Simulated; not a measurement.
**fcc Cu(111) / hcp Ru(0001) interface: specific resistance**

Aim: the specific resistance of the fcc Cu(111) / hcp Ru(0001) interface. Experiment: current-perpendicular-to-plane resistances of sputtered multilayers at 4.2 K give 2AR = 2.2 fΩ m² (J. Bass, CPP magnetoresistance of magnetic multilayers: a critical review, arXiv:1511.07387 (2015), Table 10). Those interfaces are textured, rough and intermixed over some layers.

Program: an electronic-structure code. Level of theory: plane-wave DFT, PBE, PAW files; ballistic transport by layer matching (Landauer), zero bias, in the first sound run; inputs show where later runs differ. Results are calculated unless marked as measured.

## Step 1: Set-up

The cell holds 21 atoms: 9 Cu and 12 Ru. Its edges and angles: a = 2.631 Å, b = 2.631 Å, c = 44.904 Å, α = 90.0°, β = 90.0°, γ = 120.0°. It derives from Cu and Ru. Regions: Cu, 9 atoms (9 Cu); Ru, 12 atoms (12 Ru). The structure's axis is c.

## Step 2: Transmission: PBE

Both metals share one in-plane lattice, the mean of the two, each at its own atomic volume. The two leads are named in the middle of each metal, so that only one of the cell's two interfaces is crossed. The mesh across the current, 54×54, is finer than the density's, because channels open and close sharply across the zone. Energies from -0.27 to 0.27 eV in steps of 0.036 eV cover the slope of the Fermi function at 300 K, so the program can form a conductance.

Input file input.yaml:

```yaml
crystal:
  lattice:
    - [2.6309813649, 0.0, 0.0]
    - [-1.3154906824, 2.2784966989, 0.0]
    - [0.0, 0.0, 44.9041155987]
  atoms:
    - { symbol: Cu, position: [0.0, 0.0, 0.0222696737] }
    - { symbol: Cu, position: [0.3333333333, 0.6666666667, 0.0661427587] }
    - { symbol: Cu, position: [0.6666666667, 0.3333333333, 0.1100158438] }
    - { symbol: Cu, position: [0.0, 0.0, 0.1538889288] }
    - { symbol: Cu, position: [0.3333333333, 0.6666666667, 0.1977620139] }
    - { symbol: Cu, position: [0.6666666667, 0.3333333333, 0.241635099] }
    - { symbol: Cu, position: [0.0, 0.0, 0.285508184] }
    - { symbol: Cu, position: [0.3333333333, 0.6666666667, 0.3293812691] }
    - { symbol: Cu, position: [0.6666666667, 0.3333333333, 0.3732543541] }
    - { symbol: Ru, position: [0.0, 0.0, 0.4204051564] }
    - { symbol: Ru, position: [0.6666666667, 0.3333333333, 0.470833676] }
    - { symbol: Ru, position: [0.0, 0.0, 0.5212621955] }
    - { symbol: Ru, position: [0.6666666667, 0.3333333333, 0.571690715] }
    - { symbol: Ru, position: [0.0, 0.0, 0.6221192346] }
    - { symbol: Ru, position: [0.6666666667, 0.3333333333, 0.6725477541] }
    - { symbol: Ru, position: [0.0, 0.0, 0.7229762737] }
    - { symbol: Ru, position: [0.6666666667, 0.3333333333, 0.7734047932] }
    - { symbol: Ru, position: [0.0, 0.0, 0.8238333127] }
    - { symbol: Ru, position: [0.6666666667, 0.3333333333, 0.8742618323] }
    - { symbol: Ru, position: [0.0, 0.0, 0.9246903518] }
    - { symbol: Ru, position: [0.6666666667, 0.3333333333, 0.9751188714] }
kpoints:
  mp_grid: { grid: [16, 16, 1] }
hamiltonian:
  xc: pbe
scf:
  occupations: { method: fermi_dirac, width: 0.1 }
output:
  transmission:
    leads: [[3, 4], [14, 16]]
    kmesh: [54, 54]
    e_range: [-0.27, 0.27]
    de: 0.036
  write_potential: true
  write_density: true
  volumetric_format: npy
  elf: true
```

The run is started by

```
$ dft run input.yaml --threads 4 --pin off --max-ram 15360MiB --backend cpu --events-out ev --progress --plain --runs-dir out
```

Numbers of over 12 decimals in the logs are rounded to 6 here.

Log:

```text
Engine: dft, aarch64-unknown-linux-gnu
Pseudopotentials: kind: paw
Pseudopotential: Cu, paw, valence charge 19, recommended cutoff 420 eV (normal), Cu.paw
Pseudopotential: Ru, paw, valence charge 16, recommended cutoff 420 eV (normal), Ru.paw
Functional definition: PBE
  parameter kappa = 0.804
  parameter beta = 0.066725
  exchange = pbe_x(kappa = kappa, mu = beta*pi^2/3)
  correlation = pbe_c(beta = beta)
Crystal: 21 atoms, lattice volume = 269.186 Å³
Basis set: ecut = 420 eV, 5389 PW (Γ)
Bands: 218, of which v1, the nominal top of the filled ones, is band 182 counted from 1 (181 counted from 0)
Symmetry: 12 space group operations
Space group: P-3m1 (ITA 164), of the structure as read, at distance tolerance 6.5e-5 Å
k-points: 30 of 256
Non-local potential: Cu, projectors of the file, l = 0: 3, l = 1: 2, l = 2: 3, l = 3: 1
Non-local potential: Ru, projectors of the file, l = 0: 3, l = 1: 2, l = 2: 2, l = 3: 1
PAW form: soft (Blöchl's): semilocal exchange-correlation on the pseudo side does not see the compensation charge
PAW one-centre angular grid: Cu, 590 points (default); XC on 64 Gauss nodes
PAW one-centre angular grid: Ru, 590 points (default); XC on 64 Gauss nodes
Initial density: superposition of atomic densities (neutral atoms: chi_scale 0, normalization atom), corrected by the library's trained network
Initial wavefunctions: pseudopotential atomic-orbital guess
Functional: x = pbe(κ = 0.804, μ = 0.219515), c = pbe(β = 0.066725)
SCF iter   1: F=—  HF=-130169.148978 eV  |F-HF|=—  |Δ(HF+E_count)|=         —  Δρ=1.39e-2  dr2=4.59e1  ethr=1.77e-3  ⟨swp⟩=4.8  Hψ=19598  notcnv=0  defer=215
preconditioner: auto → Kerker (q_TF=auto, 2.868 Å⁻¹)  [metal: Δε(μ)=0.004 eV  Ē_g=6.781 eV  σ=0.100 eV  W_gap=0.01  n_scr=106 (ndim 8)  ℏωp=31.6 eV  f_vac=0.000  D(μ)=14.54/eV (n_scr^D=170)]
SCF iter   2: F=—  HF=-130169.094477 eV  |F-HF|=—  |Δ(HF+E_count)|=   5.45e-2  Δρ=6.76e-3  dr2=1.90e1  ethr=1.77e-3  ⟨swp⟩=1.0  Hψ=7532  notcnv=0  defer=209
SCF iter   3: F=—  HF=-130169.054363 eV  |F-HF|=—  |Δ(HF+E_count)|=   4.01e-2  Δρ=4.42e-3  dr2=2.50e0  ethr=1.77e-3  ⟨swp⟩=1.2  Hψ=6244  notcnv=0  defer=209
SCF iter   4: F=—  HF=-130169.042644 eV  |F-HF|=—  |Δ(HF+E_count)|=   1.17e-2  Δρ=1.64e-3  dr2=1.60e-1  ethr=6.90e-4  ⟨swp⟩=1.2  Hψ=6244  notcnv=0  defer=234
SCF iter   5: F=—  HF=-130169.040429 eV  |F-HF|=—  |Δ(HF+E_count)|=   2.22e-3  Δρ=4.50e-4  dr2=2.44e-2  ethr=4.42e-5  ⟨swp⟩=1.0  Hψ=6793  notcnv=0  defer=234
SCF iter   6: F=—  HF=-130169.040236 eV  |F-HF|=—  |Δ(HF+E_count)|=   1.93e-4  Δρ=1.47e-4  dr2=1.49e-3  ethr=6.73e-6  ⟨swp⟩=1.0  Hψ=6314  notcnv=0  defer=234
SCF iter   7: F=—  HF=-130169.040211 eV  |F-HF|=—  |Δ(HF+E_count)|=   2.46e-5  Δρ=1.26e-4  dr2=5.75e-4  ethr=4.09e-7  ⟨swp⟩=1.1  Hψ=6281  notcnv=0  defer=230
SCF iter   8: F=—  HF=-130169.040205 eV  |F-HF|=—  |Δ(HF+E_count)|=   6.49e-6  Δρ=1.30e-4  dr2=1.01e-4  ethr=1.58e-7  ⟨swp⟩=1.4  Hψ=6317  notcnv=0  defer=230
SCF iter   9: F=—  HF=-130169.040181 eV  |F-HF|=—  |Δ(HF+E_count)|=   2.35e-5  Δρ=1.60e-5  dr2=1.50e-5  ethr=2.79e-8  ⟨swp⟩=2.0  Hψ=7690  notcnv=0  defer=230
SCF iter  10: F=—  HF=-130169.040557 eV  |F-HF|=—  |Δ(HF+E_count)|=   3.76e-4  Δρ=7.77e-6  dr2=1.13e-6  ethr=4.14e-9  ⟨swp⟩=1.0  Hψ=6340  notcnv=0  defer=230
SCF iter  11: F=—  HF=-130169.040557 eV  |F-HF|=—  |Δ(HF+E_count)|=   3.65e-8  Δρ=7.32e-6  dr2=4.09e-7  ethr=3.12e-10  ⟨swp⟩=2.0  Hψ=10935  notcnv=0  defer=230
SCF iter  12: F=-130169.040557 eV  HF=-130169.040557 eV  |F-HF|=5.52e-8  |Δ(HF+E_count)|=   1.88e-8  Δρ=1.96e-6  dr2=5.56e-8  ethr=2.75e-11  ⟨swp⟩=7.0  Hψ=20246  notcnv=0
SCF 1 converged in 12 iterations: F = -130169.040557 eV  dr2 = 5.56e-8
  greatest PAW one-centre occupation: 1.000 electrons in one spin orbital (limit 2), on the Cu atom at site 4 (counted from 0), in its partial waves of l = 0
transmission: 1091 of 10840 steps passed
transmission: 2171 of 10840 steps passed
[...]
transmission: 10840 of 10840 steps passed
SCF converged after 12 iterations
Free energy (F): -130169.040557 eV
Harris-Foulkes:  -130169.040557 eV  (|F-HF|=5.52e-8)
Internal energy: -130168.550427 eV  (E = F + TS)
E sigma→0 (E₀):  -130168.795492 eV
Entropy (-TS):   -0.490130 eV (-23.340 meV/atom)
Fermi energy:    20.878585 eV
--- Per-component energies (eV) ---
  E_band       = -3682.280136
  E_kinetic    = 8876.613672
  E_local      = -138350.758682  (includes V_loc(G=0)·N_el)
  E_nonlocal   = 7624.091857
  E_hartree    = 64401.913285
  E_xc         = -3095.543626
  E_vxc        = -3914.900044  (∫ρ·V_xc dr)
  E_paw        = -56492.069986  (= ΣΔE_a)
  E_vpaw       = -6721.114255  (= ΣTr[D̂ρ^β])
  E_aug_tail   = 0.000501  (compensation charges beyond the density's cutoff)
  E_ewald      = -13132.797447
  E_smearing   = -0.490130  (= −TS)
  E_closure    = 0.000000  (closes the sum)
  Σ components = -130169.040557   (vs F -130169.040557, Δ=0.00e0)
--- Band table (eV; the first three rows and the last of 30) ---
  k-point 0: bands = [... 178 lower, 19.2966, 19.2966, 19.3129, 19.3513, 20.1664, 20.1664, 20.2431, 20.2696, ... 32 higher]
  k-point 1: bands = [... 178 lower, 19.1928, 19.3019, 19.4347, 19.4720, 19.9093, 19.9333, 20.0792, 20.1197, ... 32 higher]
  k-point 2: bands = [... 178 lower, 19.2423, 19.2871, 19.3230, 19.3360, 19.3438, 19.7919, 19.8644, 19.9801, ... 32 higher]
  k-point 29: bands = [... 178 lower, 21.3783, 21.4697, 21.5414, 21.7367, 21.8665, 21.9411, 21.9762, 22.1076, ... 32 higher]
--- Transmission ---
  basis      : 55 plane waves across, 40 finite elements along
  points     : 271, standing for a mesh of 54 x 54
  filling    : by the input's occupations and mesh, since the crystals that have channels conduct as metals do. If one of these is a semiconductor, that mesh has misplaced its level
  energies   : 16 from -0.270000 to 0.270000 eV about the Fermi level, 0.036000 eV apart; the leads are filled to 0.000000 eV, and channels, transmission and decay are at 0.018000 eV
  crystal 0  : Cu1, at the sites [3, 4], period 1.9701 Å, over 17.73 Å; its Hamiltonian steps by up to 3.2 meV
    offset         : up to 0.0000 Å between an atom of the period and one for which it stands
    filled         : 16.6 meV over the level at which it is neutral
    channels       : 8.693416e-1 a spin
    conductance    : 1.1227e15 S/m² at 300 K; may be off by some 0.0 % by where its bands' edges are placed, 1.4 % from the k-mesh, 0.0 % from the distance to neutral
    slowest decay  : 0.0552 /Å at (0.0370, 0.0000)
  crystal 1  : Ru2, at the sites [14, 16], period 4.5289 Å, over 27.17 Å; its Hamiltonian steps by up to 4.5 meV
    offset         : up to 0.0000 Å between an atom of the period and one for which it stands
    filled         : 9.9 meV over the level at which it is neutral
    channels       : 1.292867e0 a spin
    conductance    : 1.6648e15 S/m² at 300 K; may be off by some 0.0 % by where its bands' edges are placed, 1.9 % from the k-mesh, 0.3 % from the distance to neutral
    slowest decay  : 0.0365 /Å at (0.2778, 0.2407)
  junction   : crystal 0 to crystal 1, 9.17 to 27.50 Å
    transmission   : 4.228831e-1 a spin
    conductance    : 5.3815e14 S/m² at 300 K (5.3175e14 on every other point, 5.4124e14 on every other energy)
    error estimate : 0.6 % from the energy spacing and 1.0 % from band edges of the leads and from resonances (wavevectors taken as independent; lower de), 2.7 % from the k-mesh, 1.9 % from the steps of its leads' Hamiltonians or their offsets (lay more layers), 0.2 % from the distance to neutral
    resistance     : 1.1125e-3 Ω µm² beyond half of each lead's own
```

Wall time 3.9 min (4 threads of Arm Neoverse V2, shared host); peak memory 2.1 GiB; 10 min of CPU time.

Reading the cycles: dr2 is the Hartree energy of the density residual (eV), the measure of convergence; HF is the Harris–Foulkes estimate of the energy, which meets the free energy F at convergence.

Numbers from this step:

| Quantity | Value |
| --- | --- |
| free energy | -130169.0406 eV |
| energy at zero smearing | -130168.7955 eV |
| Fermi energy | 20.88 eV |
| cell area | 5.995 Å² |
| step of the lead's potential | 3.2 meV |
| ballistic conductance of the lead | 1.12e15 S/m² |
| estimated errors of the lead's conductance | 0, 1.4, 0 % (band edges, k-mesh, distance from neutral) |
| lead conductance per cell | 0.8686 G₀ |
| step of the upper lead's potential | 4.5 meV |
| ballistic conductance of the upper lead | 1.66e15 S/m² |
| conductance of the junction | 5.38e14 S/m² |
| junction conductance per cell | 0.4164 G₀ |
| estimated errors of the junction's conductance | 0.6, 1, 2.7, 1.9, 0.2 % (energy step, band edges, k-mesh, leads' steps, distance from neutral) |
| area resistance that the stack adds (contact term taken off, spin by spin) | 1.113 fΩ m² |

Per spin. Table of transmission, zone mean by energy, zero at the Fermi level:

```tsv
energy (eV)	transmission, zone mean
-0.270	0.474
-0.234	0.463
-0.198	0.449
-0.162	0.445
-0.126	0.447
-0.090	0.415
-0.054	0.410
-0.018	0.407
0.018	0.423
0.054	0.415
0.090	0.411
0.126	0.409
0.162	0.407
0.198	0.409
0.234	0.415
0.270	0.473
```

Per spin. The open channels, zone mean by energy, zero at the Fermi level:

```tsv
energy (eV)	lead	upper lead
-0.270	0.839	1.46
-0.234	0.843	1.43
-0.198	0.843	1.39
-0.162	0.845	1.39
-0.126	0.849	1.40
-0.090	0.867	1.33
-0.054	0.869	1.31
-0.018	0.869	1.27
0.018	0.869	1.29
0.054	0.869	1.26
0.090	0.869	1.26
0.126	0.867	1.30
0.162	0.871	1.30
0.198	0.873	1.27
0.234	0.894	1.26
0.270	0.890	1.42
```

Transmission over k1 and k2. At -0.0180 eV from the Fermi level (the log's summary may quote the solved energy on the other side of it).

Ten even steps from '_' (0.000) to '@' (0.996), each cell a mean:
```
@@@@@@****::__________==++%%@@@@@@%%..--**--....::++++..==%%
%%@@@@@@##::____________--##@@@@@@%%..____________________::
++**@@@@++..______________..==%%@@++==++--________________**
==----::....____________________::------==::______________++
____________%%%%##**++++**##%%##..__________..____________--
____________##@@@@@@@@%%%%@@@@@@%%::__________....________::
____________==@@@@%%%%%%%%%%%%@@@@%%--____________==______++
++..________==@@%%%%%%########%%%%%%%%==__________****____++
==++::______==@@%%%%####**++****##%%%%%%**..____..++==::::::
@@%%##--..__##@@@@%%##**++==--==++**##%%@@%%++__..--##@@@@@@
@@@@@@%%::__%%@@@@%%%%##++--____::++**##%%@@@@%%::__@@@@@@@@
@@@@@@@@**....##@@@@%%##**++--__..==**##%%%%@@@@==..::%%@@@@
######++**::____--%%%%%%####++====++**##%%%%@@%%::____--****
==____::##::______..**%%%%%%####****####%%%%%%%%..______..++
++++__..##::__________==%%@@%%%%%%####%%%%%%@@%%..__________
..::______::..__________::%%@@@@%%%%%%%%%%@@@@%%::__________
__::________....__________::%%@@@@@@@@@@@@@@@@@@==__________
....____________::______......++==--::::::::====::......____
##++______________==##**++++--....______________..__--++++++
--..________________..::--%%@@@@++::____________..--@@@@@@**
%%--____::________....__==@@@@@@@@**--____________++##@@@@@@
@@@@++--%%--::__..::##--==@@@@@@@@##==++..________++++**@@@@
```
Columns: k1 (b1) from -0.5 to 0.481; rows upwards: k2 (b2) from -0.5 to 0.481.

Open channels over k1 and k2. At -0.0180 eV from the Fermi level (the log's summary may quote the solved energy on the other side of it).

Ten even steps from '_' (0.00) to '@' (1.00), each cell a mean:
```
@@@@@@@@@@@@@@@@@@@@@@@@@@@@@@@@@@@@@@%%%%%%%%%%%%%%%%%%@@@@
@@@@@@@@@@@@@@@@@@@@@@@@@@@@@@@@@@@@@@==________________++@@
@@@@@@@@@@@@@@@@@@@@@@@@@@@@@@@@@@@@@@@@--______________..@@
@@@@@@@@@@@@@@@@@@@@@@@@@@@@@@@@@@@@@@@@@@**____________..@@
@@@@@@@@@@@@@@@@@@@@@@@@@@@@@@@@@@@@@@@@@@@@%%::________..@@
@@@@@@@@@@@@@@@@@@@@@@@@@@@@@@@@@@@@@@@@@@@@@@@@==______..@@
@@@@@@@@@@@@@@@@@@@@@@@@@@@@@@@@@@@@@@@@@@@@@@@@@@##____..@@
@@@@@@@@@@@@@@@@@@@@@@@@@@@@@@@@@@@@@@@@@@@@@@@@@@@@%%----@@
@@@@@@@@@@@@@@@@@@@@@@@@@@@@@@@@@@@@@@@@@@@@@@@@@@@@@@@@@@@@
@@@@@@@@@@@@@@@@@@@@@@@@@@@@##%%@@@@@@@@@@@@@@@@@@@@@@@@@@@@
@@@@@@@@@@@@@@@@@@@@@@@@@@%%____**@@@@@@@@@@@@@@@@@@@@@@@@@@
@@@@@@@@@@@@@@@@@@@@@@@@@@@@##..==@@@@@@@@@@@@@@@@@@@@@@@@@@
@@@@@@@@@@@@@@@@@@@@@@@@@@@@@@@@@@@@@@@@@@@@@@@@@@@@@@@@@@@@
@@@@%%@@@@@@@@@@@@@@@@@@@@@@@@@@@@@@@@@@@@@@@@@@@@@@@@@@@@@@
@@**__::%%@@@@@@@@@@@@@@@@@@@@@@@@@@@@@@@@@@@@@@@@@@@@@@@@@@
@@**______**@@@@@@@@@@@@@@@@@@@@@@@@@@@@@@@@@@@@@@@@@@@@@@@@
@@**________--@@@@@@@@@@@@@@@@@@@@@@@@@@@@@@@@@@@@@@@@@@@@@@
@@**__________..##@@@@@@@@@@@@@@@@@@@@@@@@@@@@@@@@@@@@@@@@@@
@@**______________++@@@@@@@@@@@@@@@@@@@@@@@@@@@@@@@@@@@@@@@@
@@**________________--@@@@@@@@@@@@@@@@@@@@@@@@@@@@@@@@@@@@@@
@@@@**::::::::::::::::@@@@@@@@@@@@@@@@@@@@@@@@@@@@@@@@@@@@@@
@@@@@@@@@@@@@@@@@@@@@@@@@@@@@@@@@@@@@@@@@@@@@@@@@@@@@@@@@@@@
```
Columns: k1 (b1) from -0.5 to 0.481; rows upwards: k2 (b2) from -0.5 to 0.481.

Electrostatic potential energy in the ca plane at fractional y = 0.333, with atoms of Cu and Ru within 0.2 Å of it. With pseudopotentials it is smooth inside the atoms' cores, unlike the true potential.

Ten even steps from '0' (-56 eV) to '9' (22 eV), each cell a mean:
```
98556999999999999865689988999742379998899862
95334899999999999732379999999500048999999720
95223799999999999632369999999400038999999710
96334899999999999743379999999610059999999830
98667999999999999976799988899853589998899974
99999998789997789999999876799988899976689998
99999998779987789999999865699999999975589999
99989998789998899998999876799987899986689998
```
Columns run along c (16.0 Å, from fractional 0.22 to 0.57 of the cell; values clipped at the 3rd and 97th percentile), rows up along a (2.6 Å). Atoms in or near the plane, at fractional coordinates: Cu at (0.24, 0.67), Cu at (0.37, 0.67), Ru at (0.47, 0.67), Ru at (0.57, 0.67).

Valence density in the ca plane at fractional y = 0.333, with atoms of Cu and Ru within 0.2 Å of it. It is the smooth field of the valence electrons, not physical close to the nuclei.

Ten steps, logarithmic in the rise over the least value, from '0' (0 e/Å³) to '9' (49 e/Å³), each cell a mean:
```
01443000000000000134310011100244420011100134
04786100000000000278720000001356531000000246
14996200000000000389830000001356641000000256
03775100000000000268620000001356531000000145
01332000000000100023210011100134310011110123
00000001210011210000000123210011100023210011
00000001220012210000000133210001000123310001
00010001210001100001000122210012100012210011
```
Columns run along c (16.0 Å, from fractional 0.22 to 0.57 of the cell), rows up along a (2.6 Å). Atoms in or near the plane, at fractional coordinates: Cu at (0.24, 0.67), Cu at (0.37, 0.67), Ru at (0.47, 0.67), Ru at (0.57, 0.67).

ELF in the ca plane at fractional y = 0.333, with atoms of Cu and Ru within 0.2 Å of it. It is the smooth field of the valence electrons, not physical close to the nuclei.

Ten even steps from '0' (0.17) to '9' (0.84), each cell a mean:
```
00110000000100000001001111111256521111111136
00562011000100110037300211121465641111121266
01793001111101110059500222221462551121221264
00351011000100010025200211121366741111111156
00000000000000000000001111111145411111111125
00000000000000000000000134201111111123311111
01001100000000000100010134301111111024410111
00000000000000000000001123211112111113311112
```
Columns run along c (16.0 Å, from fractional 0.22 to 0.57 of the cell), rows up along a (2.6 Å). Atoms in or near the plane, at fractional coordinates: Cu at (0.24, 0.67), Cu at (0.37, 0.67), Ru at (0.47, 0.67), Ru at (0.57, 0.67).

The larger of the two leads' potential steps is 4.5 meV from period to period, small in itself. The program estimates the junction's conductance to 2.7 % from the k-mesh, 0.2 % from the leads' distance from neutral and 1.9 % from their steps.

## Step 3: Resistance: PBE

This step: plane-wave DFT, PBE, PAW files; ballistic transport by layer matching (Landauer), zero bias; specific resistance of one interface, 1/T less the mean of the leads' 1/N.

Numbers from this step:

| Quantity | Value |
| --- | --- |
| area resistance | 1.123 fΩ m² |
| T over the leads' mean channel count | 0.3846 |
| twice the interface resistance (2AR, or 2AR* for magnets) | 2.246 fΩ m² |

Twice the interface resistance is 2.25 fΩ m² here, against 2.2 measured.

By hand, with T and the leads' channels N averaged over the energies near the Fermi level: RA = A (h/2e²)(1/T − ½[1/N₁ + 1/N₂]) = 5.995×10⁻²⁰ m² × 12 906 Ω × (1/0.4138 − ½[1/0.8693 + 1/1.282]) = 1.12 fΩ m².

(Continued in part 2 of 3.)

[Logs are printed without paths, hosts, clocks, repeated set-up lines and the standing remarks that a program may print on its own settings, such as how far it seeks lower states.]

[Hosts, paths, dates, database ids (printed as entryN), source tags and the programs' standing remarks are cut or masked in the printed files.]
